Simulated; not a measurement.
**Heat carried by phonons in BAs (F-43m)**

Wanted: κ(T), lifetimes and mean free paths for BAs.

Experimental results on record:
- thermal conductivity 1160 W/m/K near room temperature (given in “Boron isotope effect on the thermal conductivity of boron arsenide single crystals”, 2019, arxiv:1910.02152)
- thermal conductivity 1000 W/m/K near room temperature (given in “Thermal expansion coefficient and lattice anharmonicity of cubic boron arsenide”, 2019, arxiv:1903.01668)

Main program and level: unnamed code; DFT LDA, scalar-relativistic, plane waves, PAW.

**1. The starting structure**

Symmetry: F-43m, No. 216, cubic system. Conventional cell: a = 4.777 Å, b = 4.777 Å, c = 4.777 Å, α = 90.00°, β = 90.00°, γ = 90.00°. Nearest to B lie 4 As at 2.07 Å. As has 4 B at 2.07 Å nearest. Farther neighbours are not listed.

**2. A first coarse run**

A cheap single point shows whether the cell is a metal or an insulator and how far it is from rest; that sets the k-mesh and the occupations of what follows.

Input file input.yaml:

```yaml
crystal:
  lattice:
    - [0.0, 2.3885, 2.3885]
    - [2.3885, 0.0, 2.3885]
    - [2.3885, 2.3885, 0.0]
  atoms:
    - { symbol: B, position: [0.0, 0.0, 0.0] }
    - { symbol: As, position: [0.25, 0.25, 0.25] }
kpoints:
  mp_grid: { grid: [6, 6, 6] }
hamiltonian:
  xc: lda
scf:
  occupations: { method: gaussian, width: 0.1 }
output:
  forces: true
  stress: true
  eigenvalues: true
```

Started as:

```console
$ dft run input.yaml --threads 18 --pin off --max-ram 92160MiB --backend cuda --events-out ev --progress --plain --runs-dir out
```

Numbers of over 12 decimals in the logs are rounded to 6 here.

What it wrote:

```text
Engine: dft, aarch64-unknown-linux-gnu
Pseudopotentials: kind: paw
Pseudopotential: B, paw, valence charge 3, recommended cutoff 420 eV (normal), B.paw
Pseudopotential: As, paw, valence charge 15, recommended cutoff 420 eV (normal), As.paw
Functional definition: SPW92
  exchange = slater_x
  correlation = pw_c
device memory: the entry about to start is reckoned to put 0.6 GiB on a device that reports 182.5 GiB free
GPU FFT provider: cuFFT
GPU libraries: cuBLAS 13.8.1, cuFFT 12.4.0, cuSOLVER 12.3.2
GPU matrix products: emulated (plane waves: as basis.precision tells), large ones in fixed point in workspaces of 1.00 GiB
Crystal: 2 atoms, lattice volume = 27.252 Å³
Basis set: ecut = 420 eV, 531 PW (Γ)
Bands: 13, of which v1, the nominal top of the filled ones, is band 9 counted from 1 (8 counted from 0)
Symmetry: 24 space group operations
Space group: F-43m (ITA 216), of the structure as read, at distance tolerance 3.0e-5 Å
k-points: 16 of 216 (time reversal used)
Non-local potential: B, projectors of the file, l = 0: 2, l = 1: 2, l = 2: 1
Non-local potential: As, projectors of the file, l = 0: 2, l = 1: 2, l = 2: 3, l = 3: 1
PAW form: soft (Blöchl's): semilocal exchange-correlation on the pseudo side does not see the compensation charge
PAW frozen core: B, regenerated for the run's functional, and the local potential with it (the file was generated under x = pbe(κ = 0.804, μ = 0.219515), c = pbe(β = 0.066725))
PAW frozen core: As, regenerated for the run's functional, and the local potential with it (the file was generated under x = pbe(κ = 0.804, μ = 0.219515), c = pbe(β = 0.066725))
PAW one-centre angular grid: B, 110 points (default); XC on 64 Gauss nodes
PAW one-centre angular grid: As, 590 points (default); XC on 64 Gauss nodes
Initial density: superposition of atomic densities (neutral atoms: chi_scale 0, normalization atom), corrected by the library's trained network
Initial wavefunctions: pseudopotential atomic-orbital guess
GPU buffer pool allocated for 13824 grid points (all kernels)
GPU transforms: local potential and band sums: pruned to the plane-wave sphere, on 24×24×24
Functional: x = slater, c = lda
SCF iter   1: F=—  HF=-4923.504882 eV  |F-HF|=—  |Δ(HF+E_count)|=         —  Δρ=6.97e-3  dr2=1.32e-2  ethr=1.77e-3  ⟨swp⟩=5.0  Hψ=1139  notcnv=0
preconditioner: auto → none  [insulator: Δε(μ)=1.226 eV  Ē_g=12.353 eV  σ=0.100 eV  W_gap=1.00  n_scr=8 (ndim 8)  ℏωp=20.1 eV  f_vac=0.001  D(μ)=0.00/eV (n_scr^D=0)  ε∞_Penn≈3.7]
SCF iter   2: F=—  HF=-4923.500613 eV  |F-HF|=—  |Δ(HF+E_count)|=   4.27e-3  Δρ=2.09e-3  dr2=6.63e-4  ethr=7.33e-5  ⟨swp⟩=1.6  Hψ=355  notcnv=0
SCF iter   3: F=—  HF=-4923.500312 eV  |F-HF|=—  |Δ(HF+E_count)|=   3.01e-4  Δρ=1.01e-3  dr2=1.20e-4  ethr=3.68e-6  ⟨swp⟩=2.0  Hψ=350  notcnv=0
SCF iter   4: F=—  HF=-4923.500291 eV  |F-HF|=—  |Δ(HF+E_count)|=   2.06e-5  Δρ=4.00e-4  dr2=1.74e-5  ethr=6.69e-7  ⟨swp⟩=1.0  Hψ=208  notcnv=0
SCF iter   5: F=—  HF=-4923.500317 eV  |F-HF|=—  |Δ(HF+E_count)|=   2.58e-5  Δρ=8.14e-5  dr2=7.34e-7  ethr=9.69e-8  ⟨swp⟩=2.2  Hψ=335  notcnv=0
SCF iter   6: F=-4923.500317 eV  HF=-4923.500317 eV  |F-HF|=6.15e-10  |Δ(HF+E_count)|=   9.12e-8  Δρ=8.05e-6  dr2=6.42e-9  ethr=5.56e-10  ⟨swp⟩=5.0  Hψ=914  notcnv=0
SCF 1 converged in 6 iterations: F = -4923.500317 eV  dr2 = 6.42e-9
  greatest PAW one-centre occupation: 0.999 electrons in one spin orbital (limit 2), on the As atom at site 1 (counted from 0), in its partial waves of l = 2
SCF converged after 6 iterations
Free energy (F): -4923.500317 eV
Harris-Foulkes:  -4923.500317 eV  (|F-HF|=6.15e-10)
Internal energy: -4923.500317 eV  (E = F + TS)
E sigma→0 (E₀):  -4923.500317 eV
Fermi energy:    11.457810 eV
--- Per-component energies (eV) ---
  E_band       = -216.122203
  E_kinetic    = 152.713959
  E_local      = -1703.193534  (includes V_loc(G=0)·N_el)
  E_nonlocal   = -652.022115
  E_hartree    = 941.560747
  E_xc         = -111.066791
  E_vxc        = -117.903511  (∫ρ·V_xc dr)
  E_paw        = -1827.838658  (= ΣΔE_a)
  E_vpaw       = 221.162206  (= ΣTr[D̂ρ^β])
  E_aug_tail   = 0.000008  (compensation charges beyond the density's cutoff)
  E_ewald      = -1725.774997
  E_core_change = 2.121064  (= ΣΔE_core)
  E_smearing   = -0.000000  (= −TS)
  E_closure    = -0.000000  (closes the sum)
  Σ components = -4923.500317   (vs F -4923.500317, Δ=0.00e0)
--- Forces (eV/Å), atoms counted from 1 ---
  atom   1  B      0.00000000    -0.00000000     0.00000000
  atom   2  As    -0.00000000    -0.00000000    -0.00000000
  max |Σ_I F_I| component: 5.55e-16 eV/Å
--- Stress (GPa, compression-positive) ---
       -3.895498       0.000000      -0.000000
        0.000000      -3.895498       0.000000
        0.000000       0.000000      -3.895498
  P = ⅓ Tr σ = -3.8955 GPa (-38.955 kbar)
--- Band table (eV; the first three rows and the last of 16) ---
  k-point 0: bands = [... 5 lower, -4.5470, 10.8467, 10.8467, 10.8467, 14.0971, 14.0971, 14.0971, 15.4934]
  k-point 1: bands = [... 5 lower, -4.0959, 7.8988, 10.1668, 10.1668, 14.1066, 14.9811, 14.9811, 17.4417]
  k-point 2: bands = [... 5 lower, -2.8369, 4.1309, 9.3357, 9.3357, 13.6827, 15.6504, 15.6504, 19.4008]
  k-point 15: bands = [... 5 lower, -0.3135, 2.7696, 5.6916, 5.8847, 14.6012, 14.7455, 19.4649, 19.6312]
```

It took 1.3 s on 1 × NVIDIA GB200 with 18 threads of Arm Neoverse V2, shared host; peak memory 1.1 GiB.

A gap read on the k-mesh alone can miss the band edges.

This step gave:

```
pressure          : -3.895 GPa
gap on the k-mesh : 1.228 eV
volume per atom   : 13.63 Å³
```

The start is under -3.9 GPa at this level and looks like an insulator or semiconductor on this mesh.

**3. Relaxation**

Phonons are second derivatives about a minimum, so cell and atoms are relaxed first, inside the symmetry of the start.

input.yaml, the sections that differ from step 2:

```yaml
kpoints:
  mp_grid: { grid: [10, 10, 10] }
scf:
  occupations: { method: gaussian, width: 0.02 }
relax:
  adjacent_minimum: "off"
  f_tol: 0.005
  max_steps: 80
  cell: { stress_tol: 0.05 }
# crystal, hamiltonian, output: as in step 2
```

What it wrote:

```text
[...]
Crystal: 2 atoms, lattice volume = 27.252 Å³
Basis set: ecut = 420 eV, 531 PW (Γ)
Bands: 13, of which v1, the nominal top of the filled ones, is band 9 counted from 1 (8 counted from 0)
Symmetry: 24 space group operations
[...]
k-points: 47 of 1000 (time reversal used)
[...]
SCF iter   1: F=—  HF=-4923.523762 eV  |F-HF|=—  |Δ(HF+E_count)|=         —  Δρ=7.09e-3  dr2=1.37e-2  ethr=1.77e-3  ⟨swp⟩=5.8  Hψ=3358  notcnv=0
[...]
SCF iter   2: F=—  HF=-4923.519470 eV  |F-HF|=—  |Δ(HF+E_count)|=   4.29e-3  Δρ=2.11e-3  dr2=6.72e-4  ethr=7.62e-5  ⟨swp⟩=2.0  Hψ=1200  notcnv=0
[...]
SCF iter   6: F=-4923.519197 eV  HF=-4923.519197 eV  |F-HF|=2.38e-10  |Δ(HF+E_count)|=   5.03e-8  Δρ=6.43e-6  dr2=4.01e-9  ethr=5.56e-10  ⟨swp⟩=4.9  Hψ=2474  notcnv=0
SCF 1 converged in 6 iterations: F = -4923.519197 eV  dr2 = 4.01e-9
[...]
relax step   1: F+E_penalty+E_count = -4923.51919678 eV  Δ(F+E_penalty+E_count) = +0.000e0 eV  max|allowed force component| = 2.777e-16 eV/Å  Δτ_max = 0.0000 Å  P = -3.928 GPa  Ω = 27.252 Å³  (6 SCF iters, dr2 threshold 1.00e-7 eV, accepted)
[...]
Crystal: 2 atoms, lattice volume = 26.695 Å³
[...]
iter 1 solved again at ethr=2.28e-5 eV; its pass at ethr=3.10e-3 eV (dr2=4.11e-3 eV) is discarded
[...]
SCF iter   2: F=—  HF=-4923.528440 eV  |F-HF|=—  |Δ(HF+E_count)|=   1.35e-3  Δρ=7.71e-4  dr2=1.91e-4  ethr=2.27e-5  ⟨swp⟩=2.0  Hψ=949  notcnv=0
[...]
SCF iter   5: F=-4923.528406 eV  HF=-4923.528406 eV  |F-HF|=4.04e-9  |Δ(HF+E_count)|=   7.55e-7  Δρ=2.19e-5  dr2=9.93e-8  ethr=1.11e-9  ⟨swp⟩=2.7  Hψ=2365  notcnv=0
SCF 2 converged in 5 iterations: F = -4923.528406 eV  dr2 = 9.93e-8
relax step   2: F+E_penalty+E_count = -4923.52840557 eV  Δ(F+E_penalty+E_count) = -9.209e-3 eV  max|allowed force component| = 4.742e-17 eV/Å  Δτ_max = 0.0000 Å  P = -1.089 GPa  Ω = 26.695 Å³  energy of the carried Pulay correction = +3.951e-4 eV  (5 SCF iters, dr2 threshold 2.00e-7 eV, accepted)
[...]
Crystal: 2 atoms, lattice volume = 26.487 Å³
[...]
SCF iter   5: F=-4923.529234 eV  HF=-4923.529234 eV  |F-HF|=2.45e-9  |Δ(HF+E_count)|=   1.39e-7  Δρ=9.69e-6  dr2=2.12e-8  ethr=1.11e-9  ⟨swp⟩=4.1  Hψ=2119  notcnv=0
SCF 3 converged in 5 iterations: F = -4923.529234 eV  dr2 = 2.12e-8
relax step   3: F+E_penalty+E_count = -4923.52923357 eV  Δ(F+E_penalty+E_count) = -8.280e-4 eV  max|allowed force component| = 8.753e-17 eV/Å  Δτ_max = 0.0000 Å  P = +0.049 GPa  Ω = 26.487 Å³  energy of the carried Pulay correction = +5.446e-4 eV  (5 SCF iters, dr2 threshold 2.00e-7 eV, accepted)
[...]
SCF iter   1: F=—  HF=-4923.528687 eV  |F-HF|=—  |Δ(HF+E_count)|=         —  Δρ=5.10e-5  dr2=1.06e-7  ethr=3.29e-8  ⟨swp⟩=3.0  Hψ=4993  notcnv=0
[...]
SCF iter   2: F=—  HF=-4923.528728 eV  |F-HF|=—  |Δ(HF+E_count)|=   4.16e-5  Δρ=2.71e-5  dr2=4.16e-8  ethr=5.88e-10  ⟨swp⟩=2.0  Hψ=998  notcnv=0
[...]
SCF iter   5: F=-4923.528728 eV  HF=-4923.528728 eV  |F-HF|=1.82e-12  |Δ(HF+E_count)|=  8.55e-11  Δρ=2.56e-7  dr2=4.31e-12  ethr=1.00e-12  ⟨swp⟩=4.0  Hψ=2511  notcnv=0
SCF 4 converged in 5 iterations: F = -4923.528728 eV  dr2 = 4.31e-12
relax step   4: F+E_penalty+E_count = -4923.52872816 eV  Δ(F+E_penalty+E_count) = +5.054e-4 eV  max|allowed force component| = 4.337e-17 eV/Å  Δτ_max = 0.0000 Å  P = +0.030 GPa  Ω = 26.487 Å³  stress off target by 2.97e-2 GPa  SCF on the basis re-selected at this cell (its energy is not comparable with the rows above)  (5 SCF iters)
basis re-selected at this cell: Δ(F+E_penalty+E_count) = +5.054e-4 eV, ΔP = -0.020 GPa vs the last step (what re-selecting the basis moved, of the pressure what is left beyond the Pulay correction that the steps carried, after the strain that the cell walked since its last selection, with what the two solves' SCF thresholds leave and, on support functions, any second-order correction that the steps lacked; it is no m [...]
SCF converged after 5 iterations
Free energy (F): -4923.528728 eV
[...]
Internal energy: -4923.528728 eV  (E = F + TS)
E sigma→0 (E₀):  -4923.528728 eV
Fermi energy:    11.851182 eV
[...]
--- Stress (GPa, compression-positive) ---
        0.029678      -0.000000      -0.000000
       -0.000000       0.029678       0.000000
        0.000000       0.000000       0.029678
  P = ⅓ Tr σ = 0.0297 GPa (0.297 kbar)
--- Band table (eV; the first three rows and the last of 47) ---
  k-point 0: bands = [... 5 lower, -4.3532, 11.2991, 11.2991, 11.2991, 14.5892, 14.5892, 14.5892, 16.3118]
  k-point 1: bands = [... 5 lower, -4.1853, 9.8920, 10.9883, 10.9883, 14.7773, 14.9973, 14.9973, 17.1273]
  k-point 2: bands = [... 5 lower, -3.6897, 7.4886, 10.3994, 10.3994, 14.6122, 15.7279, 15.7279, 18.6500]
  k-point 46: bands = [... 5 lower, 0.0664, 3.1796, 5.7673, 6.0248, 15.8131, 16.1591, 19.2774, 19.2799]
--- Relaxed structure (3 steps of the walk, 3 accepted, 1 SCFs on fresh bases) ---
  F+E_penalty+E_count = -4923.52872816 eV   max|allowed force component| = 4.337e-17 eV/Å   (the final SCF, on the basis selected at the relaxed cell)
  cell:  # Å, volume = 26.4871 Å³
    - [0, 2.365927, 2.365927]
    - [2.365927, 0, 2.365927]
    - [2.365927, 2.365927, 0]
  atoms:
    - { symbol: B, position: [0, 0, 0] }
    - { symbol: As, position: [0.25, 0.25, 0.25] }
```

The job ended after 2.5 s (1 × NVIDIA GB200 with 18 threads; peak memory 1 GiB; 5.2 s of CPU time).

The steps of the relaxation:

| step | energy less that of the first step (eV) | largest force component (eV/Å) | pressure (GPa) | volume (Å³) |
| --- | --- | --- | --- | --- |
| 1 | 0.0000 | 0.0000 | -3.93 | 27.25 |
| 2 | -0.0092 | 0.0000 | -1.09 | 26.69 |
| 3 | -0.0100 | 0.0000 | 0.05 | 26.49 |
| 4* | -0.0095 | 0.0000 | 0.03 | 26.49 |

Relaxation steps marked * repeat the geometry before them on a plane-wave basis chosen anew for their cell, so energy and pressure can jump there.

The run keeps the 24 symmetry operations that it works with, so distortions that break them were not tested.

| conventional cell, symmetrised | before | after | change |
| --- | --- | --- | --- |
| a (Å) | 4.777 | 4.732 | -0.9 % |
| b (Å) | 4.777 | 4.732 | -0.9 % |
| c (Å) | 4.777 | 4.732 | -0.9 % |
| volume (Å³/atom) | 13.63 | 13.24 | -2.8 % |

Final coordinates:

```cif
data_structure
_symmetry_space_group_name_H-M 'P 1'
_symmetry_Int_Tables_number 1
_cell_length_a 3.3459
_cell_length_b 3.3459
_cell_length_c 3.3459
_cell_angle_alpha 60.000
_cell_angle_beta 60.000
_cell_angle_gamma 60.000
_cell_volume 26.49
loop_
_atom_site_label
_atom_site_type_symbol
_atom_site_fract_x
_atom_site_fract_y
_atom_site_fract_z
_atom_site_occupancy
B1 B 0.00000 0.00000 0.00000 1
As2 As 0.25000 0.25000 0.25000 1
```

Numbers from this step:

| Property | Result |
| --- | --- |
| pressure | 0.02968 GPa |
| gap on the k-mesh | 1.104 eV |
| volume per atom | 13.24 Å³ |

The relaxation ends with a pressure of 0.03 GPa.

**4. Relaxing to small residual forces and stress**

The relaxation is repeated with tighter thresholds on force and stress, since phonons are sensitive to what is left; a change of mesh or smearing in the input moves the cell too.

Input file input.yaml:

```yaml
crystal:
  lattice:
    - [0.0, 2.3659269878, 2.3659269878]
    - [2.3659269878, 0.0, 2.3659269878]
    - [2.3659269878, 2.3659269878, 0.0]
  atoms:
    - { symbol: B, position: [0.0, 0.0, 0.0] }
    - { symbol: As, position: [0.25, 0.25, 0.25] }
kpoints:
  mp_grid: { grid: [12, 12, 12] }
hamiltonian:
  xc: lda
scf:
  occupations: { method: fixed }
output:
  forces: true
  stress: true
  eigenvalues: true
relax:
  adjacent_minimum: "off"
  f_tol: 0.001
  max_steps: 60
  cell: { stress_tol: 0.01 }
```

What it wrote:

```text
[...]
GPU FFT provider: cuFFT
GPU libraries: cuBLAS 13.8.1, cuFFT 12.4.0, cuSOLVER 12.3.2
[...]
Crystal: 2 atoms, lattice volume = 26.487 Å³
Basis set: ecut = 420 eV, 531 PW (Γ)
Bands: 13, of which v1, the nominal top of the filled ones, is band 9 counted from 1 (8 counted from 0)
Symmetry: 24 space group operations
[...]
k-point 71: bands = [... 5 lower, 0.0819, 3.2444, 5.6263, 5.9298, 16.5058, 17.3089, 18.0690, 18.5256]
--- Relaxed structure (2 steps of the walk, 2 accepted, 1 SCFs on fresh bases) ---
[...]
cell:  # Å, volume = 26.4909 Å³
    - [0, 2.366042, 2.366042]
    - [2.366042, 0, 2.366042]
    - [2.366042, 2.366042, 0]
  atoms:
    - { symbol: B, position: [0, 0, 0] }
    - { symbol: As, position: [0.25, 0.25, 0.25] }
[key lines of the parts left out:]
SCF converged after 5 iterations
Free energy (F): -4923.529046 eV
Fermi energy:    11.296515 eV
P = ⅓ Tr σ = 0.0088 GPa (0.088 kbar)
```

Elapsed: 2.1 s, on 1 × NVIDIA GB200 with 18 threads; peak memory 1.1 GiB.

Little changed from the start: no atom moved by 0.005 Å and no cell edge by 0.1 %.

Numbers from this step:

| Property | Result |
| --- | --- |
| pressure | 0.008800 GPa |
| gap on the k-mesh | 1.110 eV |
| volume per atom | 13.25 Å³ |

The residual pressure is 0.0088 GPa, small enough for phonons.

**5. A faulty attempt**

This input was changed on purpose, to see how the program answers.

Input file input.yaml:

```yaml
crystal:
  lattice:
    - [0.0, 2.3660419825, 2.3660419825]
    - [2.3660419825, 0.0, 2.3660419825]
    - [2.3660419825, 2.3660419825, 0.0]
  atoms:
    - { symbol: B, position: [0.0, 0.0, 0.0] }
    - { symbol: As, position: [0.25, 0.25, 0.25] }
kpoints:
  mp_grid: { grid: [8, 8, 8] }
hamiltonian:
  xc: lda
scf:
  occupations: { method: fixed }
  max_iter: 80
output:
  eigenvalues: true
phonons:
  supercell: [2, 2, 2]
  dielectric: false
  third_order: { supercell: [2, 2, 2], pair_cutoff: 2.199 }
  lattice_thermal_conductivity:
    qmesh: [11, 11, 11]
    temperatures: [300]
    isotope_mass_variance: [{ species: As, variance: 0.0 }, { species: B, variance: 0.001354 }]
    delta_function: { method: gaussian }
```

What it wrote:

```text
Error: invalid value for `phonons.lattice_thermal_conductivity.delta_function.standard_deviation`: required by method: gaussian — the width has no default, since the result must be converged in it; set standard_deviation (e.g. 0.4 meV), or use method: tetrahedron, which has no width
```

Wall time 0.02 s (18 threads); peak memory 0.035 GiB.

The input was rejected at the start.

The program's message: “Error: invalid value for `phonons.lattice_thermal_conductivity.delta_function.standard_deviation`: required by method: gaussian — the width has no default, since the result must be converged in it; se …”

The fault put into the input: a Gaussian without its width.

[end of part 1 of 3]

[Logs are printed without paths, hosts, clocks, repeated set-up lines and the standing remarks that a program may print on its own settings, such as how far it seeks lower states.]

[Hosts, paths, dates, database ids (printed as entryN), source tags and the programs' standing remarks are cut or masked in the printed files.]

[A step with changed settings may run another functional than the one named; its input shows which.]
